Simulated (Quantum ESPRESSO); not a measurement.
# Li2O (Fm-3m): from the cell to the phonon bands, part 3 of 5

How does Li2O (Fm-3m) vibrate, and is this structure a minimum?

Quantum ESPRESSO 7.5; DFT LDA, scalar-relativistic, plane waves, PseudoDojo norm-conserving pseudopotentials.

So far, highest frequency (cm⁻¹): step 7 (dispersion) 757.

**9. Zone-centre analysis**

A rigid shift of the crystal must cost nothing, but grids and finite bases break this; the acoustic sum rule is imposed before the matrix is diagonalised again. With Born charges the intensities follow, and the static dielectric tensor.

File dynmat.in:

```
&input
   fildyn = 'x.dyn1'
   asr = 'simple'
   fileig = 'dynmat.eig'
   lperm = .true.
/
```

The run is started by

```console
$ dynmat.x -in dynmat.in > dynmat.out
```

The program printed:

```text
[banner, memory and clock lines left out]
Program DYNMAT v.7.5

     Reading Dynamical Matrix from file x.dyn1
     ...Force constants read
     ...epsilon and Z* read
     A direction for q was not specified:TO-LO splitting will be absent

     Polarizability (A^3 units)
     multiply by 0.612639 for Clausius-Mossotti correction
         3.418342   -0.000000   -0.000000
        -0.000000    3.418342   -0.000000
        -0.000000   -0.000000    3.418342

     IR activities are in (D/A)^2/amu units

# mode   [cm-1]    [THz]      IR
    1     -0.00   -0.0000    0.0000
    2     -0.00   -0.0000    0.0000
    3      0.00    0.0000    0.0000
    4    481.06   14.4217    9.8104
    5    481.06   14.4217    9.8104
    6    481.06   14.4217    9.8104
    7    562.81   16.8726    0.0000
    8    562.81   16.8726    0.0000
    9    562.81   16.8726    0.0000

Electronic dielectric permittivity tensor (relative, adimensional)
         2.896851   -0.000000   -0.000000
        -0.000000    2.896851   -0.000000
        -0.000000   -0.000000    2.896851

 ... with zone-center polar mode contributions
         6.889453    0.000000    0.000000
         0.000000    6.889453   -0.000000
         0.000000   -0.000000    6.889453

[end of the log left out, with the tail of the file of modes that dynmat.x writes under the same name]
```

Wall time 0.45 s (1 thread of Arm Neoverse V1, shared host).

Numbers from this step:

| Quantity | Value |
| --- | --- |
| mean static dielectric constant | 6.889 |

Unit eigenvectors of the mass-weighted matrix after the sum rule; no LO-TO term. The modes at Γ (shares of kinetic energy by element, %):

```
mode  frequency (cm⁻¹)  symmetry  Li %  O %
   1               0.0  acoustic    46   54
   2               0.0  acoustic    46   54
   3               0.0  acoustic    46   54
   4             481.1       T1u    54   46
   5             481.1       T1u    54   46
   6             481.1       T1u    54   46
   7             562.8       T2g   100    0
   8             562.8       T2g   100    0
   9             562.8       T2g   100    0
```

Displacements in mode 4 (481.1 cm⁻¹), the largest set to 1:
```
Li1 -0.19 -1.00  0.56
Li2 -0.19 -1.00  0.56
O3   0.16  0.87 -0.49
```

Displacements in mode 9 (562.8 cm⁻¹), the largest set to 1:
```
Li1  0.00  1.00  0.00
Li2  0.00 -1.00  0.00
O3   0.00  0.00  0.00
```

Degenerate modes summed, no LO-TO term. Lines of the infrared spectrum (strongest = 100):

```csv
position (cm⁻¹),lines merged,label,"IR intensity, relative"
481,3,T1u,100
563,3,T2g,0.0
```

Static dielectric tensor (ions relaxed, fixed cell):

```
6.89 0.00 0.00
0.00 6.89 0.00
0.00 0.00 6.89
```

The rule moves no optical mode by more than 0.1 cm⁻¹.

**10. Sum rules set otherwise (asr no)**

Without the rule the raw error of the acoustic modes shows.

File dynmat.in:

```
&input
   fildyn = 'x.dyn1'
   asr = 'no'
   fileig = 'dynmat.eig'
   lperm = .true.
/
```

The run is started by

```console
$ dynmat.x -in dynmat.in > dynmat.out
```

The program printed:

```text
[banner, memory and clock lines left out]
Program DYNMAT v.7.5

     Reading Dynamical Matrix from file x.dyn1
     ...Force constants read
     ...epsilon and Z* read
     A direction for q was not specified:TO-LO splitting will be absent

     Polarizability (A^3 units)
     multiply by 0.612639 for Clausius-Mossotti correction
         3.418342   -0.000000   -0.000000
        -0.000000    3.418342   -0.000000
        -0.000000   -0.000000    3.418342

     IR activities are in (D/A)^2/amu units

# mode   [cm-1]    [THz]      IR
    1     -0.87   -0.0262    0.0000
    2     -0.87   -0.0262    0.0000
    3     -0.87   -0.0262    0.0000
    4    481.06   14.4218    9.8113
    5    481.06   14.4218    9.8113
    6    481.06   14.4218    9.8113
    7    562.82   16.8731    0.0000
    8    562.82   16.8731    0.0000
    9    562.82   16.8731    0.0000

Electronic dielectric permittivity tensor (relative, adimensional)
         2.896851   -0.000000   -0.000000
        -0.000000    2.896851   -0.000000
        -0.000000   -0.000000    2.896851

 ... with zone-center polar mode contributions
         6.889801    0.000000    0.000000
         0.000000    6.889801   -0.000000
         0.000000   -0.000000    6.889801

[end of the log left out, with the tail of the file of modes that dynmat.x writes under the same name]
```

Elapsed: 0.45 s, on 1 thread.

Numbers from this step:

```yaml
largest_acoustic_frequency_at_the_zone_centre_before_the_sum_rule: -0.87 cm⁻¹
mean_static_dielectric_constant: 6.890
```

Zone-centre frequencies as printed; negative means imaginary. Modes:

```csv
mode,frequency (cm⁻¹)
1,-0.87
2,-0.87
3,-0.87
4,481.1
5,481.1
6,481.1
7,562.8
8,562.8
9,562.8
```

Against the first rule no mode moves by more than 0.9 cm⁻¹.

**11. Sum rules set otherwise: a sum rule for molecules or wires on a crystal**

This rule also removes rotations, which suits wires and not a crystal; it is tried to see the harm.

File dynmat.in:

```
&input
   fildyn = 'x.dyn1'
   asr = 'one-dim'
   fileig = 'dynmat.eig'
   lperm = .true.
/
```

The run is started by

```console
$ dynmat.x -in dynmat.in > dynmat.out
```

The program printed:

```text
[banner, memory and clock lines left out]
Program DYNMAT v.7.5

     Reading Dynamical Matrix from file x.dyn1
     ...Force constants read
     ...epsilon and Z* read
asr rotation axis in 1D system=    3
     Acoustic Sum Rule: || Z*(ASR) - Z*(orig)|| =    1.645865E+00
     Acoustic Sum Rule: ||dyn(ASR) - dyn(orig)||=    1.839963E-01
     A direction for q was not specified:TO-LO splitting will be absent

     Polarizability (A^3 units)
     multiply by 0.612639 for Clausius-Mossotti correction
         3.418342   -0.000000   -0.000000
        -0.000000    3.418342   -0.000000
        -0.000000   -0.000000    3.418342

     IR activities are in (D/A)^2/amu units

# mode   [cm-1]    [THz]      IR
    1     -0.00   -0.0000    0.0000
    2     -0.00   -0.0000    0.0000
    3     -0.00   -0.0000    0.0000
    4      0.00    0.0000    0.0000
    5    481.05   14.4214    9.8104
    6    481.05   14.4214    9.8104
    7    534.10   16.0120    5.6613
    8    562.82   16.8731    0.0000
    9    562.82   16.8731    0.0000

Electronic dielectric permittivity tensor (relative, adimensional)
         2.896851   -0.000000   -0.000000
        -0.000000    2.896851   -0.000000
        -0.000000   -0.000000    2.896851

 ... with zone-center polar mode contributions
         5.827790   -1.061852    0.000000
        -1.061852    5.827790   -0.000000
         0.000000   -0.000000    6.889642

[end of the log left out, with the tail of the file of modes that dynmat.x writes under the same name]
```

Run time: 0.45 s. Hardware: 1 thread.

The program raised no error, yet the settings are not those of a careful run.

The fault: a sum rule for molecules or wires on a crystal; 1 optical mode is projected out to zero frequency, as if it were a rotation, and the static dielectric tensor is spoilt.

For a crystal the rule has to be 'simple' or 'crystal'.

Zone-centre frequencies as printed; negative means imaginary. Modes:

| mode | frequency (cm⁻¹) |
| --- | --- |
| 1 | 0 |
| 2 | 0 |
| 3 | 0 |
| 4 | 0 |
| 5 | 481.1 |
| 6 | 481.1 |
| 7 | 534.1 |
| 8 | 562.8 |
| 9 | 562.8 |

**12. Modes along a direction of q (1 0 0)**

A longitudinal polar mode sets up a macroscopic field that stiffens it; the term hangs on the direction from which q goes to zero.

File dynmat.in:

```
&input
   fildyn = 'x.dyn1'
   asr = 'simple'
   fileig = 'dynmat.eig'
   q(1) = 1.0
   q(2) = 0.0
   q(3) = 0.0
/
```

The run is started by

```console
$ dynmat.x -in dynmat.in > dynmat.out
```

The program printed:

```text
[banner, memory and clock lines left out]
Program DYNMAT v.7.5

     Reading Dynamical Matrix from file x.dyn1
     ...Force constants read
     ...epsilon and Z* read

     Polarizability (A^3 units)
     multiply by 0.612639 for Clausius-Mossotti correction
         3.418342   -0.000000   -0.000000
        -0.000000    3.418342   -0.000000
        -0.000000   -0.000000    3.418342

     IR activities are in (D/A)^2/amu units

# mode   [cm-1]    [THz]      IR
    1     -0.00   -0.0000    0.0000
    2     -0.00   -0.0000    0.0000
    3      0.00    0.0000    0.0000
    4    481.06   14.4217    9.8104
    5    481.06   14.4217    9.8104
    6    562.81   16.8726    0.0000
    7    562.81   16.8726    0.0000
    8    562.81   16.8726    0.0000
    9    741.87   22.2406    9.8104

[end of the log left out, with the tail of the file of modes that dynmat.x writes under the same name]
```

It took 0.45 s on 1 thread.

This step gave:

| Item | Value |
| --- | --- |
| highest mode moved by the LO-TO term | 741.9 cm⁻¹ |

Zone-centre frequencies as printed; negative means imaginary. Modes:

```
mode  frequency (cm⁻¹)
   1                 0
   2                 0
   3                 0
   4             481.1
   5             481.1
   6             562.8
   7             562.8
   8             562.8
   9             741.9
```

The field moves one mode, from 481 to 742 cm⁻¹; the others stay.

**13. The dispersion under another sum rule (asr no)**

The sum rule corrects the force constants themselves, so it can shift branches at any wavevector, low ones most.

File matdyn.in:

```
&input
   asr = 'no'
   flfrc = 'x.fc'
   flfrq = 'x.freq'
   flvec = 'x.modes'
   q_in_band_form = .true.
   q_in_cryst_coord = .true.
/
8
  0.0000000   0.0000000   0.0000000   8  ! GAMMA
  0.0000000   0.5000000   0.5000000   8  ! X
  0.0000000   0.6250000   0.3750000   1  ! U
 -0.3750000   0.3750000   0.0000000   8  ! K
  0.0000000   0.0000000   0.0000000   8  ! GAMMA
  0.0000000   0.5000000   0.0000000   8  ! L
 -0.2500000   0.5000000   0.2500000   8  ! W
  0.0000000   0.5000000   0.5000000   1  ! X
```

The run is started by

```console
$ matdyn.x -in matdyn.in > matdyn.out
```

The program printed:

```text
[banner, memory and clock lines left out]
Program MATDYN v.7.5

 mass for atomic type   1 not given; uses mass from file x.fc
 mass for atomic type   2 not given; uses mass from file x.fc
```

Wall time 0.49 s (1 thread).

Read from the output:

```
lowest frequency on the path : -0.8727 cm⁻¹
```

At the labelled points the branches move by no more than 1.0 cm⁻¹.

**14. A changed mass**

Force constants don't depend on the masses, so an isotope effect costs no new response.

File matdyn.in:

```
&input
   asr = 'simple'
   flfrc = 'x.fc'
   flfrq = 'x.freq'
   flvec = 'x.modes'
   q_in_band_form = .true.
   q_in_cryst_coord = .true.
   amass(1) = 13.88
   amass(2) = 15.999
/
8
  0.0000000   0.0000000   0.0000000   8  ! GAMMA
  0.0000000   0.5000000   0.5000000   8  ! X
  0.0000000   0.6250000   0.3750000   1  ! U
 -0.3750000   0.3750000   0.0000000   8  ! K
  0.0000000   0.0000000   0.0000000   8  ! GAMMA
  0.0000000   0.5000000   0.0000000   8  ! L
 -0.2500000   0.5000000   0.2500000   8  ! W
  0.0000000   0.5000000   0.5000000   1  ! X
```

The run is started by

```console
$ matdyn.x -in matdyn.in > matdyn.out
```

The program printed:

```text
[banner, memory and clock lines left out]
Program MATDYN v.7.5
```

Wall time 0.48 s (1 thread).

Numbers from this step:

- lowest frequency on the path: 0 cm⁻¹

Matdyn.x, sum rule simple. The phonon branches at the labelled points (cm⁻¹):

```
    point  branch 1  branch 2  branch 3  branch 4  branch 5  branch 6  branch 7  branch 8  branch 9
        Γ         0         0         0       398       398       398       412       412       635
  halfway       153       153       298       312       398       398       422       422       611
        X       187       218       218       384       384       441       441       489       535
  halfway       189       227       231       377       401       438       438       482       526
        U       194       251       264       357       415       429       452       466       505
jump to K       194       251       264       357       415       429       452       466       505
  halfway       161       214       278       350       367       408       412       426       584
        Γ         0         0         0       398       398       398       412       412       635
  halfway       162       162       231       380       380       398       409       409       596
        L       256       256       341       341       347       406       406       421       526
  halfway       240       243       308       351       382       389       430       484       502
        W       199       206       347       347       396       443       443       475       487
  halfway       191       213       262       390       398       420       450       476       518
        X       187       218       218       384       384       441       441       489       535
```

The phonon branches as a text plot (rows in cm⁻¹):

```
    622 |*******                   *********
    595 |       **              ***         *
    569 |         *           **             **
    542 |          ****                        **              **
    516 |              **** **                   *****       **
    489 |            ****  *                          ***********
    463 |          **    *****                      **    ****
    436 |       *****************                 **  ******* ***
    410 |*******  *    ******************************* **    *
    384 | ***   *********  *     *****  *******   ***************
    357 |    *  **       ** *******            ***** *******
    331 |                  *****                *****  *** *
    304 |     **           ***                 *    ***     *
    278 |       **         *    *            **
    251 |                **   **                *******      **
    225 |    *    *******       ***         *  *       **    ****
    198 |         ************               **         *********
    172 |       **            *****        **
    145 |  ** **                   **
    119 |    *                   ****    ***
     93 |  **                      **    **
     66 | *                          *  *
     40 | *                          *  *
     13 |*                            **
         Γ           X  U|K            Γ         L        W     X
```

The top of the path falls from 757 to 635 cm⁻¹, a ratio of 0.84; a mode of that atom alone would give 0.71.

**15. Ground state, volume × 0.97**

Bonds stiffen under compression, so frequencies follow the volume; the atoms are not relaxed anew.

File scf.in:

```
&control
   calculation = 'scf'
   prefix = 'x'
   outdir = './tmp'
   pseudo_dir = './pseudo'
   tprnfor = .true.
   tstress = .true.
/
&system
   ibrav = 0
   nat = 3
   ntyp = 2
   ecutwfc = 92.0
   occupations = 'fixed'
   nbnd = 8
/
&electrons
   conv_thr = 1.0d-12
   mixing_beta = 0.7
   electron_maxstep = 100
/
ATOMIC_SPECIES
 Li      6.9400  Li.upf
 O      15.9990  O.upf
CELL_PARAMETERS angstrom
    -2.222855769    0.000000000    2.222855769
     0.000000000    2.222855769    2.222855769
    -2.222855769    2.222855769    0.000000000
ATOMIC_POSITIONS crystal
 Li     0.750000000   0.750000000   0.750000000
 Li     0.250000000   0.250000000   0.250000000
 O      0.000000000   0.000000000   0.000000000
K_POINTS automatic
 8 8 8 0 0 0
```

The run is started by

```console
$ OMP_NUM_THREADS=1 mpirun -n 4 pw.x -nk 4 -in scf.in > scf.out
```

The program printed:

```text
[banners, grids, parts of the stress and lines that vanish by symmetry left out]
[banner, memory and clock lines left out]
Program PWSCF v.7.5

[...]
kinetic-energy cutoff     =      92.0000  Ry
     charge density cutoff     =     368.0000  Ry
     scf convergence threshold =      1.0E-12
[...]
Exchange-correlation= SLA  PW   NOGX NOGC
                           (   1   4   0   0   0   0   0)
[...]
48 Sym. Ops., with inversion, found
[...]
number of k points=    29
[...]
End of self-consistent calculation
[...]
highest occupied, lowest unoccupied level (ev):     3.2472    8.2857
!    total energy              =     -61.75361200 Ry
[...]
convergence has been achieved in  11 iterations
[...]
atom    1 type  1   force =    -0.00000000    0.00000000   -0.00000000
     atom    2 type  1   force =     0.00000000   -0.00000000    0.00000000
     atom    3 type  2   force =     0.00000000    0.00000000    0.00000000
     Total force =     0.000000     Total SCF correction =     0.000000
[...]
total   stress  (Ry/bohr**3)                   (kbar)     P=       30.48
[...]
XML data file, charge density, pseudopotentials, collected wavefunctions
```

Wall time 3.7 s (4 MPI ranks); 14 s of CPU time.

Numbers from this step:

| Quantity | Value |
| --- | --- |
| volume per atom | 7.322 Å³ |
| pressure | 3.048 GPa |
| gap on the k-mesh | 5.039 eV |

(Continued in part 4 of 5.)

[Host names and launcher messages were left out of these logs when they were recorded.]

[Logs are printed without paths, hosts, clocks, repeated set-up lines and the standing remarks that a program may print on its own settings, such as how far it seeks lower states.]

[Hosts, paths, dates, database ids (printed as entryN), source tags and the programs' standing remarks are cut or masked in the printed files.]
